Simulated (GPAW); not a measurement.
# Angle-resolved view of the (001) face of hcp Zn (6-atom slab), part 3 of 4

Aim: the bands that angle-resolved photoemission would see on the (001) face of hcp Zn (6-atom slab), and the vacuum level.

GPAW 26.7.0; DFT, PBEsol, PAW datasets of GPAW, plane waves, scalar-relativistic.

So far, work function, upper face (eV): step 3 (relaxing the atoms) 4.16.

## 4. Bands by layer

The main run: bands along the zone's path, each state's share in the top and middle regions, the DOS and the planar potential.

run.py reads:

```python
import json
import numpy as np
from ase import Atoms
from ase.parallel import paropen
from gpaw import GPAW, PW, FermiDirac, Mixer, MixerDif, setup_paths

setup_paths.insert(0, '.')
atoms = Atoms(['Zn', 'Zn', 'Zn', 'Zn', 'Zn', 'Zn'],
              cell=[[2.67, 0.0, 0.0], [-1.335, 2.312288, 0.0], [0.0, 0.0, 25.415]],
              scaled_positions=[[0.333332, 0.666668, 0.731458], [0.666667, 0.333333, 0.638859], [0.333333, 0.666667, 0.548849], [0.666667, 0.333333, 0.451151], [0.333333, 0.666667, 0.361141], [0.666668, 0.333332, 0.268542]],
              pbc=(True, True, True))
params = dict(mode=PW(420),
              xc='PBEsol',
              kpts={'size': (18, 18, 1), 'gamma': True},
              occupations=FermiDirac(0.05),
              nbands=-8,
              maxiter=200,
              txt='gs.txt',
              mixer=Mixer(0.05, 8, 80))
atoms.calc = calc = GPAW(**params)
atoms.get_potential_energy()
ef = calc.get_fermi_level()
nk, ns = len(calc.get_ibz_k_points()), calc.get_number_of_spins()
out = dict(free=atoms.get_potential_energy(force_consistent=True), ef=ef, nel=calc.get_number_of_electrons(), cell=atoms.cell[:], frac=atoms.get_scaled_positions(wrap=False),
           eig=[[calc.get_eigenvalues(k, s) for k in range(nk)] for s in range(ns)], forces=atoms.get_forces(apply_constraint=False))
out['v'] = calc.get_electrostatic_potential().mean(axis=(0, 1))
out['site_potential'] = calc.get_atomic_electrostatic_potentials()
dos = calc.dos(shift_fermi_level=False)
e = ef + np.arange(-30, 12, 0.05)
out['e'], out['dos'] = e - ef, dos.raw_dos(e, width=0.15)
kpts = [[0.333333, 0.333333, 0.0], [0.316667, 0.316667, 0.0], [0.3, 0.3, 0.0], [0.283333, 0.283333, 0.0], ..., [0.35, 0.3, 0.0]]  # list cut here
bands = calc.fixed_density(kpts=kpts, symmetry='off', txt='bands.txt', convergence={'bands': -2})
out['band_e'] = [[bands.get_eigenvalues(k, s) for k in range(len(kpts))] for s in range(ns)]
bands.write('bands.gpw', mode='all')
with paropen('out.json', 'w') as f:
    json.dump(out, f, default=lambda a: a.tolist())
```

Run with:

```
gpaw-setup -f PBEsol Zn > setup.log
OMP_NUM_THREADS=1 mpirun -n 4 gpaw python run.py > run.log
```

Numbers of over 12 decimals in the logs are rounded to 6 here.

The program printed:

```text
__  _  _
 | _ |_)|_||  |
 |__||  | ||/\| - 26.7.0

units:  Angstrom and eV
cores:  4
OpenMP: True

Versions:

Paths:

Git-hashes:

OMP_NUM_THREADS: 1

Environment variables:
  GPAW_CPUPY:          False
  GPAW_DEBUG:          False
  GPAW_MPI_BACKEND:    cgpaw
  GPAW_MPI_OPTIONS:    None
  GPAW_NO_C_EXTENSION: False
  GPAW_NO_GPU_MPI:     False
  GPAW_TRACE:          False
  GPAW_USE_GPUS:       False

Input parameters:
  mode=PW(ecut=420.0),
  kpts=MonkhorstPack(size=(18, 18, 1), gamma=True),
  maxiter=200,
  mixer=Pulay(name='pulay', nmaxold=8, beta=0.05, weight=80, sigma=0.015, g_ss=None),
  nbands=-8,
  occupations=Occupations(name='fermi-dirac', width=0.05, fixmagmom=False),
  xc=XC(name='PBEsol')

Diagonalizing LCAO Hamiltonian
Converting LCAO to pw mode

        Zn

          Zn

        Zn

          Zn

        Zn

          Zn

Atoms  # Å, Bohr magnetons
|   | symbol |         x |        y |         z |    initial magnetic moments |
|---|--------|-----------|----------|-----------|-----------------------------|
| 0 |     Zn | -0.000005 | 1.541528 | 18.590005 | ( 0.0000,  0.0000,  0.0000) |
| 1 |     Zn |  1.335001 | 0.770762 | 16.236601 | ( 0.0000,  0.0000,  0.0000) |
| 2 |     Zn | -0.000001 | 1.541526 | 13.948997 | ( 0.0000,  0.0000,  0.0000) |
| 3 |     Zn |  1.335001 | 0.770762 | 11.466003 | ( 0.0000,  0.0000,  0.0000) |
| 4 |     Zn | -0.000001 | 1.541526 |  9.178399 | ( 0.0000,  0.0000,  0.0000) |
| 5 |     Zn |  1.335005 | 0.770760 |  6.824995 | ( 0.0000,  0.0000,  0.0000) |

Unit cell  # Å
| periodic |         x |        y |         z |   lengths |     angles |
|----------|-----------|----------|-----------|-----------|------------|
|      yes |  2.670000 | 0.000000 |  0.000000 |  2.670000 |  90.000000 |
|      yes | -1.335000 | 2.312288 |  0.000000 |  2.670000 |  90.000000 |
|      yes |  0.000000 | 0.000000 | 25.415000 | 25.415000 | 119.999998 |

Number of symmetries: 2
Symmetry operations  # r_c * U_cc + t_c -> r_c
|   | kind |            matrix            |
|---|------|------------------------------|
| 0 |  E   |  1, 0, 0,  0, 1, 0,  0, 0, 1 |
| 1 |  i   | -1, 0, 0,  0,-1, 0,  0, 0,-1 |

BZ-sampling:
  Number of BZ points: 324
  Number of IBZ points: 164

  Monkhorst-Pack size: [18, 18, 1]
  Monkhorst-Pack shift: [0.027778, 0.027778, 0.0]

K-points  # in reciprocal-cell coordinates
|     |                                coordinates |     weight |
|-----|--------------------------------------------|------------|
|   0 | ( -0.00000000,  -0.00000000,   0.00000000) | 0.00308642 |
|   1 | ( -0.00000000,   0.05555556,   0.00000000) | 0.00617284 |
|   2 | ( -0.00000000,   0.11111111,   0.00000000) | 0.00617284 |
|   3 | ( -0.00000000,   0.16666667,   0.00000000) | 0.00617284 |
|   4 | ( -0.00000000,   0.22222222,   0.00000000) | 0.00617284 |
|   5 | ( -0.00000000,   0.27777778,   0.00000000) | 0.00617284 |
|   6 | ( -0.00000000,   0.33333333,   0.00000000) | 0.00617284 |
|   7 | ( -0.00000000,   0.38888889,   0.00000000) | 0.00617284 |
|   8 | ( -0.00000000,   0.44444444,   0.00000000) | 0.00617284 |
|   9 | ( -0.00000000,   0.50000000,   0.00000000) | 0.00308642 |
| ... |                                            |            |
| 163 | (  0.50000000,   0.50000000,   0.00000000) | 0.00308642 |

Plane wave coefficients: 3119
Cutoff: 420.0 eV

Spin-components: 1 (collinear spins)
Bands:           44
Projectors:      36
Spin-degeneracy: 2
Datatype:        complex128

  Storage: CPU
  Wave functions: 359_645_440 bytes (89_911_360 per core)
  Projectors: 171_648_960 bytes (42_912_240 per core)

Parallelization:
  kpt:    4
  domain: 1
  band:   1

Density:
  Valence electrons: 72.0
  Components: 1
  Grid points: [ 14  14 125]
  Charge: 0.0  # |e|

Potential:
  Grid points: [ 14  14 125]

species:
  Zn:
    name:    Zinc
    Z:       30.0
    valence: 12
    core:    18
    charge:  0.0  # [|e|]
    compensation charges:
      type: gauss
      rc: 0.37  # [Å]
      lmax: 2
    cutoffs:
      filter: 2.14  # [Å]
      core: 2.28  # [Å]
    projectors
    | kind |    occ | energy [eV] | rcut [Å] |
    |------|--------|-------------|----------|
    |   4s |  2.000 |      -5.996 |    1.286 |
    |   4p |  0.000 |      -1.076 |    1.270 |
    |   3d | 10.000 |     -10.170 |    1.180 |
    |    s |        |      21.215 |    1.286 |
    |    p |        |      26.135 |    1.270 |
    |    d |        |      17.041 |    1.180 |

    Using partial waves for Zn as LCAO basis

Reference energy: -292936.473660  # eV

eigensolver:
  PPCG
  Converge bands: occupied
  niter=2

density mixing:
  Pulay-Mixer
  Linear mixing parameters: 0.05
  Old densities: 8
  Fourier metric: weight=80, sigma=0.015

occupation numbers:
  Fermi-Dirac:
    width: 0.0500  # eV

poisson solver:
  ecut: 3360.0  # eV

xc functional:
  name: PBEsol with 2 nearest neighbor stencil

Initialization done in: 4.453 s

convergence criteria:
- Maximum [total energy] change in last 3 cyles: 0.0005 eV / valence electron
- Maximum integral of absolute [dens]ity change: 0.0001 electrons / valence electron
- Maximum integral of absolute [eigenst]ate change: 4e-08 eV^2 / valence electron
maximum number of iterations: 200

SCF iterations
|iter     |     time |      energy | eigst |  dens |
|---------|----------|-------------|-------|-------|
|iter:   1|       0s |   -9.871660 | +0.68 |       |
|iter:   2|      10s |   -9.769830 | -0.68 | -1.39 |
|iter:   3|      20s |   -9.346017 | -1.16 | -1.42 |
|iter:   4|      31s |   -9.349876 | -2.02 | -1.75 |
|iter:   5|      41s |   -9.416224 | -2.12 | -1.79 |
|iter:   6|      51s |   -9.363308 | -2.58 | -1.93 |
|iter:   7|      61s |   -9.357216 | -2.46 | -2.46 |
|iter:   8|      71s |   -9.352920c| -3.13 | -2.70 |
|iter:   9|      82s |   -9.352957c| -3.65 | -3.21 |
|iter:  10|      92s |   -9.353308c| -3.98 | -3.35 |
|iter:  11|     102s |   -9.353068c| -4.17 | -3.26 |
|iter:  12|     112s |   -9.353077c| -4.60 | -3.85 |
|iter:  13|     122s |   -9.353087c| -4.79 | -4.18c|
|iter:  14|     132s |   -9.353093c| -5.00 | -4.29c|
|iter:  15|     143s |   -9.353094c| -5.39 | -4.73c|
|iter:  16|     153s |   -9.353094c| -5.77 | -4.84c|
|iter:  17|     163s |   -9.353095c| -6.04 | -4.91c|
|iter:  18|     174s |   -9.353095c| -6.24 | -5.05c|
|iter:  19|     182s |   -9.353095c| -6.70 | -5.28c|
|iter:  20|     192s |   -9.353095c| -6.89 | -5.32c|
|iter:  21|     199s |   -9.353095c| -7.45c| -5.43c|

Converged in 21 steps
SCF loop duration: 208.842 s (9.945 s/step)
Energy contributions relative to reference atoms: (reference = -292936.473660)

Energy contributions:
  Kinetic:         -16.789687
  Coulomb:          25.399603
  Zero:             -0.145693
  External:          0.000000
  Xc:              -17.812971
  Entropy:          -0.008693
  Spinorbit:         0.000000
  ----------------------------
  Free energy:      -9.357442
  Extrapolated:     -9.353095

dipole moment: (-0.000000, -0.000000, -0.000005)  # |e|*Ang

Fermi level: 2.032
Eigenvalues  # (at kpt = [-0.000, -0.000, 0.000])
| band index |      eig [eV] | occ [0-2] |
|------------|---------------|-----------|
|          0 |        -8.594 |     2.000 |
|        ... |               |           |
|         30 |        -4.950 |     2.000 |
|         31 |        -4.950 |     2.000 |
|         32 |        -4.950 |     2.000 |
|         33 |        -4.950 |     2.000 |
|         34 |        -3.793 |     2.000 |
|         35 |        -1.931 |     2.000 |
|         36 |        -0.633 |     2.000 |
|         37 |         1.895 |     1.879 |
|         38 |         4.234 |     0.000 |
|         39 |         5.695 |     0.000 |
|         40 |         6.083 |     0.000 |
|         41 |         7.563 |     0.000 |
|         42 |         7.724 |     0.000 |
|         43 |        10.455 |     0.000 |

No gap
No difference between direct/indirect transitions

Forces  # eV/Ang
|        x |        y |        z |
|----------|----------|----------|
|  0.00000 |  0.00000 | -0.01158 |  # Zn   0
| -0.00000 |  0.00000 |  0.02391 |  # Zn   1
| -0.00000 |  0.00000 | -0.31341 |  # Zn   2
|  0.00000 | -0.00000 |  0.31341 |  # Zn   3
|  0.00000 | -0.00000 | -0.02391 |  # Zn   4
| -0.00000 | -0.00000 |  0.01158 |  # Zn   5

Force computation time: 1.002  # s

timing:  # [seconds]
  Total:  495.371  # ━━━━━━━━━━━━━━━━━━━━━━━━━━━━━━━━━━━━━━━━━━━━━━━━━━━━━━━━
  Init:     4.007  # ╸
  SCF:    208.842  # ━━━━━━━━━━━━━━━━━━━━━━━╸
  Forces:   1.002  #

Max RSS: 387.656  # MiB
```

Wall time 8.3 min (4 MPI ranks of Arm Neoverse V1, shared host); 33 min of CPU time.

This step gave:

```yaml
free_energy: -9.357 eV
fermi_energy: 2.032 eV
work_function_upper_face: 4.207 eV
work_function_lower_face: 4.207 eV
dos_at_the_fermi_level: 1.1 states/eV/cell
```

A(k,E), total over k along the path and E. Zero: Fermi level.

Ten even steps from '0' (0.0 eV⁻¹) to '9' (27.9 eV⁻¹), each cell a mean:
```
010000000000000000000000001000
000000000000000000000000110010
110000000000000000000000000101
100000000000000000000000011001
100000000000000000000000000001
100000000000000000000000000001
000000000000000000000000000010
000000000000000000000000010110
000000000000000000000001101100
000000000000000000000000111000
000000000000000000000001110000
000000000000000000000000000000
000000000000000000000000000000
000000000000000000000000000000
000000000000000000000000000000
000000000000000000000000000000
000000000000000000000000000000
000000000000000000000000000000
000000000000000000000000000000
000000100100000101011111110000
556555665566776565787777787665
777777778999999999765444445677
```
Columns: k along the path (Å⁻¹) from 0 to 3.71; rows upwards: E (eV) from -7.7 to 2.13.

A(k,E), top over k along the path and E. Zero: Fermi level.

Values in eV⁻¹, 12 rows by 16 columns, each cell a mean:
```
0.7 0.4 0.2 0.2 0.1 0.0 0.1 0.1 0.0 0.2 0.2 0.6 0.6 0.9 0.5 0.8
1.1 0.4 0.1 0.1 0.3 0.0 0.0 0.0 0.2 0.2 0.2 0.4 0.5 0.4 0.7 0.8
1.1 0.2 0.1 0.3 0.1 0.4 0.4 0.4 0.2 0.1 0.1 0.1 0.5 0.5 0.3 1.2
0.4 0.3 0.2 0.1 0.2 0.0 0.0 0.0 0.0 0.2 0.1 0.3 0.1 0.2 0.9 0.7
0.2 0.3 0.3 0.2 0.3 0.1 0.0 0.0 0.3 0.1 0.2 0.4 1.0 1.0 1.0 0.1
0.1 0.4 0.3 0.2 0.1 0.4 0.4 0.4 0.1 0.3 0.2 0.3 0.8 1.1 0.2 0.0
0.0 0.4 0.2 0.2 0.3 0.2 0.1 0.1 0.4 0.2 0.3 0.3 0.5 0.2 0.0 0.0
0.0 0.3 0.4 0.2 0.1 0.3 0.5 0.4 0.1 0.3 0.2 0.5 0.1 0.0 0.0 0.0
0.0 0.1 0.5 0.3 0.4 0.1 0.0 0.0 0.3 0.2 0.3 0.4 0.0 0.0 0.0 0.0
0.1 0.1 0.5 0.5 0.2 0.4 0.4 0.5 0.2 0.4 0.5 0.2 0.1 0.1 0.1 0.1
0.4 0.7 0.8 1.1 0.9 0.9 0.7 0.8 0.9 0.9 1.4 1.6 1.6 1.6 0.7 0.4
7.2 7.1 6.8 7.3 7.7 8.1 8.4 8.2 8.0 7.6 6.7 6.0 5.8 6.1 6.9 7.3
```
Columns: k along the path (Å⁻¹) from 0 to 3.71; rows upwards: E (eV) from -7.7 to 2.13.

A(k,E), middle over k along the path and E. Zero: Fermi level.

Ten even steps from '0' (0.0 eV⁻¹) to '9' (10.2 eV⁻¹), each cell a mean:
```
000000000000000000000000000000
000000000000000000000000000010
010000000000000000000000000100
000000000000000000000000011000
100000000000000000000000000001
100000000000000000000000000001
000000000000000000000000000010
000000000000000000000000000110
000000000000000000000000001100
000000000000000000000001111000
000000000000000000000001110000
000000000000000000000000100000
000000000000000000000000000000
000000000000000000000000000000
000000000000000000000000000000
000000000000000000000000000000
000000000000000000000000000000
000000000000000000000000000000
000000000000000000000000000000
000000100000000000000000000000
433333443445554333566667665444
666665568998889999865444445666
```
Columns: k along the path (Å⁻¹) from 0 to 3.71; rows upwards: E (eV) from -7.7 to 2.13.

Peaks of A(k,E) at the labelled points: for each region the eleven nearest the zero at most, each over 6 % of that point's highest, and the highest may be left out; weight and spread sum the levels within three half widths or 0.3 eV, so near peaks share levels. Peaks of the spectral function, the first 40 of 80 rows:

```csv
point,weight on,E (eV),A (1/eV),weight near the peak,rms spread of levels (eV)
K,total,-7.62,20.68,16,0.195
K,total,-7.4,35.33,13,0.145
K,total,-7.2,26.4,14,0.153
K,total,-7.1,23.34,12,0.138
K,total,-0.24,13.26,3,0.096
K,total,-0.02,8.253,5,0.161
K,total,0.12,13.76,3,0.073
K,total,0.46,6.84,1,0
K,total,1.02,12.93,2,0
K,total,1.48,6.536,1,0
K,top,-7.4,15.56,4.514,0.128
K,top,-7.22,8.179,5.549,0.158
K,top,-7.08,9.324,2.947,0.085
K,top,-7.04,9.272,2.947,0.085
K,top,-0.24,3.355,0.74,0.096
K,top,-0.02,2.177,1.471,0.161
K,top,0.12,4.924,0.97,0.066
K,top,0.46,2.809,0.417,0
K,top,1.02,4.952,0.768,0
K,top,1.48,2.143,0.326,0
K,middle,-7.54,9.364,3.705,0.124
K,middle,-7.18,11.15,2.502,0.101
K,middle,-0.24,6.554,1.519,0.097
K,middle,-0.04,3.911,2.059,0.152
K,middle,0.12,3.914,1.06,0.077
K,middle,0.46,1.222,0.166,0
K,middle,1.02,3.022,0.464,0
K,middle,1.48,2.25,0.347,0
Γ,total,-7.48,32.06,19,0.201
Γ,total,-7.36,27.36,14,0.149
Γ,total,-7.18,32.19,17,0.181
Γ,total,-6.98,28.44,9,0.098
Γ,total,-5.82,6.479,1,0
Γ,total,-3.96,6.384,1,0
Γ,total,-2.66,6.334,1,0
Γ,total,-0.14,6.361,1,0
Γ,top,-7.48,14.08,6.087,0.191
Γ,top,-7.34,8.688,4.37,0.124
Γ,top,-7.18,8.791,6.361,0.201
Γ,top,-6.98,13.48,3.234,0.098
```

The planar mean, electrostatic potential oscillates, so the rows of the table below give means over windows of 2.34 Å about each position, cut where the curve ends. Its maxima inside the range that stand out by 2 % of the span (Å: eV): 8.0: 0.263, 10.4: -0.156, 12.7: 0.905, 15.0: -0.156, 17.4: 0.263. Its minima: 6.8: -16.8, 9.1: -17.1, 11.5: -17.1, 13.9: -17.1, 16.3: -17.1, 18.6: -16.8.

From the Fermi level. Table of planar mean, electrostatic potential by z; means over each step:

```csv
z (Å),"planar mean, electrostatic potential (eV)"
1.17,4.21
3.51,4.18
5.85,-3.14
8.19,-6.93
10.53,-7.51
12.87,-5.93
15.21,-7.54
17.55,-6.89
19.89,-0.325
22.23,4.20
24.57,4.21
```

Table of DOS by E, zero at the Fermi level; read off at these points:

E (eV), DOS (states/eV/cell) and a bar:
```
   -11.00        0.0 
   -10.50        0.2 
   -10.00        0.6 
    -9.50        0.7 
    -9.00        1.1 #
    -8.50       12.0 #######
    -8.00       30.5 ###################
    -7.50       43.1 ##########################
    -7.10       49.1 ##############################
    -7.00       39.4 ########################
    -6.50        1.6 #
    -6.00        1.4 #
    -5.50        1.1 #
    -5.00        1.7 #
    -4.50        0.7 
    -4.00        1.7 #
    -3.50        1.6 #
    -3.00        2.1 #
    -2.50        1.8 #
    -2.00        1.4 #
    -1.50        1.8 #
    -1.00        1.2 #
    -0.50        1.1 #
     0.00        1.1 #
     0.50        1.8 #
     1.00        1.8 #
     1.50        2.5 ##
     2.00        1.3 #
     2.50        2.8 ##
     3.00        1.7 #
```

Electrostatic potential energy averaged over the atom's compensation charge by atom:

```csv
atom,electrostatic potential energy averaged over the atom's compensation charge (eV)
Zn1,-58.6
Zn2,-58.9
Zn3,-58.9
Zn4,-58.9
Zn5,-58.9
Zn6,-58.6
```

States with weight above 0.08 nearest the zero at K of the zone, within the window kept, -8.0 to 2.2 eV (levels that the program groups as degenerate share a row):

```csv
E (eV),"weight, total","weight, top","weight, middle"
-7.22,1.00,0.39,0.21
-7.18,2.00,0.28,1.44
-7.10,2.00,0.84,0.32
-7.03,2.00,0.97,0.06
-0.23,2.00,0.50,1.00
-0.03,1.00,0.24,0.52
0.12,2.00,0.73,0.54
0.46,1.00,0.42,0.17
1.02,2.00,0.77,0.46
1.47,1.00,0.33,0.35
```

States with weight above 0.08 nearest the zero at Γ of the zone, within the window kept, -8.0 to 2.2 eV (levels that the program groups as degenerate share a row):

```csv
E (eV),"weight, total","weight, top","weight, middle"
-7.37,2.00,0.49,1.03
-7.32,2.00,0.71,0.59
-7.20,2.00,0.58,0.84
-7.17,1.00,0.35,0.30
-7.16,2.00,0.31,1.37
-6.98,4.00,1.99,0.02
-5.83,1.00,0.33,0.35
-3.96,1.00,0.39,0.23
-2.67,1.00,0.38,0.24
-0.14,1.00,0.35,0.30
```

States with weight above 0.08 nearest the zero at M of the zone, within the window kept, -8.0 to 2.2 eV (levels that the program groups as degenerate share a row):

```csv
E (eV),"weight, total","weight, top","weight, middle"
-3.04,1.00,0.23,0.53
-2.69,1.00,0.41,0.17
-2.38,1.00,0.17,0.67
-2.27,1.00,0.31,0.38
-1.72,1.00,0.45,0.10
-1.62,1.00,0.42,0.16
0.28,1.00,0.29,0.42
0.38,1.00,0.30,0.41
1.31,1.00,0.42,0.15
1.51,1.00,0.36,0.27
```

The largest force component on a free atom is 0.024 eV/Å, so the atoms are at rest for these settings too. The work function differs by 0.04 eV from that of the relaxation's coarser mesh, a measure of the mesh error.

[end of part 3 of 4]

[Logs are printed without paths, hosts, clocks, repeated set-up lines and the standing remarks that a program may print on its own settings, such as how far it seeks lower states.]

[Hosts, paths, dates, database ids (printed as entryN), source tags and the programs' standing remarks are cut or masked in the printed files.]

[Maps of the electrostatic potential energy from the unnamed code leave out the sawtooth potential of an applied field or a dipole correction, so their vacuum need not be flat; work functions include it.]
